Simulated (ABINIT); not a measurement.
Planning a run of ABINIT 10.8.3 on SnS2 (I-42d). The input:

```
acell 3*1.0 Angstrom
rprim 
  -2.963248524800 2.963248524800 4.911119357700
  2.963248524800 -2.963248524800 4.911119357700
  2.963248524800 2.963248524800 -4.911119357700
ntypat 2
znucl 50 16
natom 6
typat 1 1 2 2 2 2
xred 
  0.750000000000 0.250000000000 0.500000000000
  0.000000000000 0.000000000000 0.000000000000
  0.875000000000 0.880262000000 0.505262000000
  0.119738000000 0.625000000000 0.994738000000
  0.375000000000 0.369738000000 0.494738000000
  0.630262000000 0.125000000000 0.005262000000
pp_dirpath "pseudos"
pseudos "Sn.upf, S.upf"
ecut 38
ngkpt 2 2 2
nshiftk 1
shiftk 0 0 0
kptopt 1
chksymbreak 0
istwfk *1
occopt 1
irdwfk 1
optdriver 4
nband 459
gwcalctyp 0
ecutsigx 38
symsigma 1
nkptgw 4
kptgw 
  0.0000000000 0.0000000000 0.0000000000
  0.5000000000 0.0000000000 0.0000000000
  0.5000000000 0.5000000000 0.0000000000
  0.5000000000 0.5000000000 0.5000000000
bdgw 
  32 36
  33 36
  33 36
  33 36
ecuteps 5.77
irdscr 1
ppmodel 1
indata_prefix "in"
outdata_prefix "out"
tmpdata_prefix "tmp"
```

```sh
OMP_NUM_THREADS=1 mpirun -n 4 abinit run.abi > log
```

Estimate wall time and host memory on 4 MPI ranks of Arm Neoverse V1, shared host.

It took 5.7 min; on shared hardware allow 2.8 min to 11 min. Peak host memory was 12 GiB.

[Paths, hosts, dates, memory and timing lines, banners, echoed tables and standing remarks are left out of the program output.]

[Logs are printed without paths, hosts, clocks, repeated set-up lines and the standing remarks that a program may print on its own settings, such as how far it seeks lower states.]

[Runs of the session that timed out or met a known fault of the program may be left out.]

[Hosts, paths, dates, database ids (printed as entryN), source tags and the programs' standing remarks are cut or masked in the printed files.]

[G0W0 gaps are taken among the corrected bands and points alone; a level outside them can change the order at an edge.]

[Where the unnamed code stands beside ABINIT at settings called matched, ABINIT's density can come from a denser mesh and the files from another edition; pairs whose starting gaps differed by over 0.03 eV were left out, so agreement reads better than it is.]
